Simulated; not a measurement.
GeSe (Pnma), computed twice by G0W0.

The database entry behind the starting cell differs from later determinations by our own check (about 0.3 % short), so it need not match the best structure at ambient conditions.

It takes space group Pnma (No. 62, orthorhombic). Conventional cell: a = 10.790 Å, b = 3.820 Å, c = 4.380 Å, α = 90.00°, β = 90.00°, γ = 90.00°. Nearest to Ge lie 3 Se at 2.54 to 2.58 Å. Se has 3 Ge at 2.54 to 2.58 Å nearest. Farther neighbours and most contacts between anions are not listed.

```xyz
8
Lattice="10.7900 0.0000 0.0000 0.0000 3.8200 0.0000 0.0000 0.0000 4.3800" Properties=species:S:1:pos:R:3 pbc="T T T"
Ge    1.3056    2.8650    3.9157
Ge    6.7006    2.8650    2.6543
Ge    4.0894    0.9550    1.7257
Ge    9.4844    0.9550    0.4643
Se    9.1931    2.8650    2.1769
Se    3.7981    2.8650    0.0131
Se    6.9919    0.9550    4.3669
Se    1.5969    0.9550    2.2031
```

The cell and positions come from the Crystallography Open Database and are kept as given unless a step says otherwise.

The first (start PBE, 2×4×4 mesh, 538 empty bands, screening to 120 eV, hard PAW files; 1 × NVIDIA H100 80GB HBM3 (shared by 3 runs) with 3 threads of AMD EPYC 7R13 (Zen 3), shared host) gave, on its mesh: starting gap 0.73 eV, G0W0 gap 1.11 eV, RPA ε∞ (mean) 16.29, 59 s.

Q: The second changes empty bands from 538 to 1159 and screening cutoff (eV) from 120 to 200. What does it give?

It gave: starting gap 0.73 eV, G0W0 gap 1.17 eV, RPA ε∞ (mean) 16.29, 2 min. The G0W0 gap moves by +0.07 eV, +0.00 eV from the start and +0.07 eV from the correction. Σc changes by −0.18 eV at the valence top and −0.11 eV at the conduction bottom, and Σx − Vxc between them by +0.00 eV.

Limits: not at the basis limit; no spin-orbit coupling; coarse k mesh.

[Paths, hosts, dates, memory and timing lines, banners, echoed tables and standing remarks are left out of the program output.]

[Logs are printed without paths, hosts, clocks, repeated set-up lines and the standing remarks that a program may print on its own settings, such as how far it seeks lower states.]

[Runs of the session that timed out or met a known fault of the program may be left out.]

[Cells called generated may have been cut or substituted from an entry of the Crystallography Open Database or the Materials Project.]

[Hosts, paths, dates, database ids (printed as entryN), source tags and the programs' standing remarks are cut or masked in the printed files.]
